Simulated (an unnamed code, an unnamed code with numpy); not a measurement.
# NaCl: band edges, effective masses and transport, part 2 of 2

Aim: where do the bands of NaCl have their extrema, how heavy are electrons and holes, and what Seebeck coefficient follows?

unnamed code; DFT PBE, scalar-relativistic, plane waves, PAW.

So far, gap on the ground-state mesh (eV): step 2 (a first look on a coarse mesh) 5.15; step 5 (k-mesh 8×8×8, smearing width 0.01 eV, other band count) 5.15.

The database entry behind the starting cell differs from later determinations by our own check (an axis about 0.4 % short against later determinations), so it need not match the best structure at ambient conditions.

## Step 6: Boltzmann transport at constant relaxation time

Boltzmann transport with one relaxation time: doping only moves the chemical potential, and τ drops out of the Seebeck and Hall coefficients.

This step: DFT PBE, scalar-relativistic, plane waves, PAW (unnamed code with numpy post-processing).

This step gave:

```
hole density-of-states mass at 300 K     : 7.42 m_e, all valleys
electron density-of-states mass at 300 K : 0.402 m_e, all valleys; rough where light
gap used                                 : 5.149 eV
```

Rigid bands, constant relaxation time; rows that the mesh does not resolve are left out; x, y and z agree. Transport, by row, the first 40 of 48 rows:

```
T (K)  doping (cm^-3, + holes)  mu - E_VBM (eV)  S x (uV/K)  sigma/tau x (1/(Ω m s))  kappa_e/tau x (W/(m K s))  S² sigma/tau x (W/(m K² s))  R_H, B along z (cm³/C)  Lorenz number (1e-8 V²/K²)  conductivity mass (m_e)  minority/majority carriers  mean S with tau ~ 1/DOS (uV/K)
  300                 -1.00e21            5.927       -13.5                  5.17e19                    3.76e14                       9.36e9                -0.00623                        2.43                    0.545                   1.40e-100                            -4.4
  300                 -3.00e20            5.527       -28.2                  1.82e19                    1.31e14                      1.45e10                 -0.0208                         2.4                    0.465                    2.40e-93                             -16
  300                 -1.00e20            5.335         -56                  6.54e18                    4.51e13                      2.05e10                 -0.0624                         2.3                    0.431                    1.20e-89                           -33.1
  300                 -3.00e19            5.228      -113.6                  2.02e18                    1.28e13                      2.61e10                  -0.208                        2.11                    0.418                    2.50e-87                           -81.1
  300                 -1.00e19            5.174      -188.4                  6.84e17                    4.03e12                      2.43e10                  -0.624                        1.96                    0.412                    6.10e-86                            -146
  300                 -3.00e18            5.133      -284.1                  2.07e17                    1.17e12                      1.67e10                   -2.08                        1.88                    0.409                    9.70e-85                          -234.9
  300                 -1.00e18            5.102      -376.3                  6.90e16                    3.85e11                       9.77e9                   -6.23                        1.86                    0.408                    9.80e-84                          -324.7
  300                 -1.00e17            5.042      -573.7                  6.90e15                    3.83e10                       2.27e9                   -62.3                        1.85                    0.408                    1.00e-81                          -520.9
  300                  1.00e17           0.2205       954.7                  9.07e14                     5.06e9                       8.27e8                    72.1                        1.86                     3.11                    1.00e-81                           905.1
  300                  1.00e18            0.161       756.3                  9.07e15                    5.06e10                       5.19e9                    7.21                        1.86                     3.11                    1.00e-83                           706.7
  300                  3.00e18           0.1326       661.7                  2.72e16                    1.52e11                      1.19e10                     2.4                        1.86                     3.11                    1.10e-84                           612.1
  300                  1.00e19           0.1013         558                  9.07e16                    5.07e11                      2.83e10                   0.721                        1.86                     3.11                    1.00e-85                           508.5
  300                  3.00e19           0.0726       463.6                  2.72e17                    1.52e12                      5.85e10                    0.24                        1.86                     3.11                    1.10e-86                           414.3
  300                  1.00e20           0.0403       360.8                  9.07e17                    5.10e12                      1.18e11                  0.0718                        1.88                     3.11                    9.60e-88                           312.2
  300                  3.00e20           0.0085         269                  2.72e18                    1.56e13                      1.97e11                  0.0238                        1.91                     3.11                    9.40e-89                           221.7
  300                  1.00e21          -0.0339       174.9                  8.98e18                    5.41e13                      2.75e11                 0.00699                        2.01                     3.14                    5.50e-90                           130.8
  600                 -1.00e21            5.923       -26.9                  5.14e19                    7.40e14                      3.71e10                -0.00623                         2.4                    0.548                    2.80e-50                           -10.1
  600                 -3.00e20            5.521       -55.7                  1.80e19                    2.49e14                      5.59e10                 -0.0208                         2.3                    0.469                    2.20e-46                           -31.5
  600                 -1.00e20            5.324      -105.2                  6.43e18                    8.18e13                      7.11e10                 -0.0625                        2.12                    0.438                    3.00e-44                           -69.8
  600                 -3.00e19            5.202      -185.5                  1.98e18                    2.32e13                      6.83e10                  -0.208                        1.95                    0.426                    1.10e-42                          -141.6
  600                 -1.00e19            5.127      -272.1                  6.68e17                    7.54e12                      4.95e10                  -0.625                        1.88                    0.422                    1.40e-41                          -224.2
  600                 -3.00e18            5.058      -372.8                  2.01e17                    2.23e12                      2.80e10                   -2.08                        1.85                     0.42                    1.70e-40                          -322.9
  600                 -1.00e18            4.999      -466.6                  6.71e16                    7.42e11                      1.46e10                   -6.25                        1.84                     0.42                    1.60e-39                          -416.1
  600                 -1.00e17            4.879      -664.7                  6.71e15                    7.41e10                       2.97e9                   -62.4                        1.84                     0.42                    1.60e-37                          -613.8
  600                  1.00e17           0.4992        1050                  8.57e14                     9.39e9                       9.45e8                    67.2                        1.83                     3.29                    1.60e-37                           991.4
  600                  1.00e18           0.3802       851.7                  8.57e15                    9.39e10                       6.22e9                    6.72                        1.83                     3.29                    1.60e-39                             793
  600                  3.00e18           0.3233         757                  2.57e16                    2.82e11                      1.47e10                    2.24                        1.83                     3.29                    1.80e-40                           698.3
  600                  1.00e19            0.261       653.3                  8.57e16                    9.39e11                      3.66e10                   0.672                        1.83                     3.29                    1.60e-41                           594.6
  600                  3.00e19            0.204       558.8                  2.57e17                    2.82e12                      8.02e10                   0.224                        1.83                     3.29                    1.80e-42                           500.1
  600                  1.00e20            0.141       455.4                  8.56e17                    9.40e12                      1.78e11                  0.0671                        1.83                     3.29                    1.60e-43                           396.8
  600                  3.00e20           0.0821         362                  2.56e18                    2.82e13                      3.36e11                  0.0223                        1.84                      3.3                    1.70e-44                           303.6
  600                  1.00e21           0.0125       262.2                  8.46e18                    9.46e13                      5.82e11                 0.00661                        1.86                     3.33                    1.30e-45                           204.7
  900                 -1.00e21            5.916       -40.1                  5.10e19                    1.08e15                      8.22e10                -0.00624                        2.34                    0.552                    2.30e-33                           -15.5
  900                 -3.00e20             5.51       -81.6                  1.78e19                    3.52e14                      1.18e11                 -0.0209                         2.2                    0.475                    1.50e-30                             -48
  900                 -1.00e20            5.303      -144.4                  6.31e18                    1.14e14                      1.31e11                 -0.0626                        2.01                    0.447                    6.30e-29                            -102
  900                 -3.00e19             5.16      -233.7                  1.94e18                    3.31e13                      1.06e11                  -0.209                        1.89                    0.436                    1.30e-27                          -185.4
  900                 -1.00e19             5.06      -323.8                  6.51e17                    1.09e13                      6.83e10                  -0.626                        1.85                    0.433                    1.40e-26                          -273.2
  900                 -3.00e18            4.961      -425.8                  1.96e17                    3.24e12                      3.55e10                   -2.08                        1.84                    0.431                    1.70e-25                          -374.4
  900                 -1.00e18            4.875        -520                  6.54e16                    1.08e12                      1.77e10                   -6.25                        1.83                    0.431                    1.60e-24                          -468.3
  900                 -1.00e17            4.695      -718.2                  6.54e15                    1.08e11                       3.37e9                   -62.5                        1.83                    0.431                    1.60e-22                          -666.3
```

Mean of the diagonal. Table of Seebeck coefficient by p-type doping:

```
p-type doping (cm^-3)  300 K (μV/K)  600 K (μV/K)  900 K (μV/K)
               1.0e17           955          1050          1104
               1.0e18           756           852           905
               3.0e18           662           757           810
               1.0e19           558           653           707
               3.0e19           464           559           612
               1.0e20           361           455           509
               3.0e20           269           362           414
               1.0e21           175           262           313
```

Table of density of states by energy, zero at the valence-band maximum; read off at these points:

```
energy (eV)  density of states (states/eV/cell)
     -1.500                                6.20
     -1.250                                1.09
     -1.000                                2.00
     -0.750                                2.72
     -0.500                                5.85
     -0.300                                6.68
     -0.250                                5.48
      0.000                               0.404
      0.250                                   0
      0.500                                   0
      0.750                                   0
      1.000                                   0
      1.250                                   0
      1.500                                   0
      1.750                                   0
      2.000                                   0
      2.250                                   0
      2.500                                   0
      2.750                                   0
      3.000                                   0
      3.250                                   0
      3.500                                   0
      3.750                                   0
      4.000                                   0
      4.250                                   0
      4.500                                   0
      4.750                                   0
      5.000                                   0
      5.250                              0.0260
      5.500                               0.056
      5.750                              0.0830
      6.000                               0.108
      6.250                               0.138
      6.500                               0.187
```

Settings: bands on 16×16×16 points, 940 star functions (5 a point), sums on 99×99×99; no shift of the gap.

The thermal density-of-states mass of electrons, 0.40 mₑ, agrees with 0.40 mₑ from the curvature and the valley count.

## Step 7: Results

```yaml
gap: 5.149 eV, direct
valence_band_maximum: Γ
conduction_band_minimum: Γ
electron_masses_m: 0.398, 0.398, 0.398
hole_masses_along_100_from_the_top_branch_down_m: 2.8, 2.8, 0.631
hole_masses_along_111_from_the_top_branch_down_m: 5.06, 5.06, 0.524
seebeck_coefficient_at_300_k_n_type_1e19_cm_minus3_x_y_z: -188, -188, -188 µV/K
seebeck_coefficient_at_300_k_p_type_1e19_cm_minus3_x_y_z: 558, 558, 558 µV/K
```

What this shows: NaCl has a direct gap of 5.15 eV at this level, from Γ to Γ, with conductivity masses of 0.40 mₑ (from the curvature) for electrons and 3.1 mₑ (thermal average) for holes. The conduction valley is nearly isotropic. The valence top is 3-fold degenerate, so holes have several branches whose masses depend on direction. At 1e20 cm⁻³ and 300 K the power factor over τ is larger for holes, by a factor of 5.8; equal relaxation times are assumed, which favours heavy bands. Between 1e17 and 1e18 cm⁻³ the Seebeck coefficient of holes falls by 198 µV/K, the (k/e) ln 10 = 198 µV/K a decade of a non-degenerate gas. Holes in wide-gap halides tend to trap themselves and hop, and such crystals are hard to dope, so the p-type rows are formal. Semilocal functionals usually give gaps that are too small, and light masses that are too light along with them. The cell is held at the given size, where this functional leaves a pressure of 1.0 GPa; gaps, masses and elastic constants belong to that cell. Without spin–orbit coupling the valence top is threefold; the coupling would split off one band and change the heavy-hole masses.

Measured cost of this study's runs, whether or not they are used above (unnamed code, PBE, NaCl, 2 atoms, cutoff 420 eV), all on 8 threads of Arm Neoverse N1, shared host:

| run | k-mesh | dense mesh | wall time |
| --- | --- | --- | --- |
| SCF | 6×6×6 | – | 0.41 s |
| SCF | 8×8×8 | – | 0.57 s |
| SCF, dense-mesh levels and bands, from a saved state | 8×8×8 | 16×16×16 | 1.2 s |
| SCF and states at listed k-points, from a saved state | 8×8×8 | – | 0.98 s |

[Launcher and loader lines and one remark on files are left out of these logs.]

[Logs are printed without paths, hosts, clocks, repeated set-up lines and the standing remarks that a program may print on its own settings, such as how far it seeks lower states.]

[Hosts, paths, dates, database ids (printed as entryN), source tags and the programs' standing remarks are cut or masked in the printed files.]
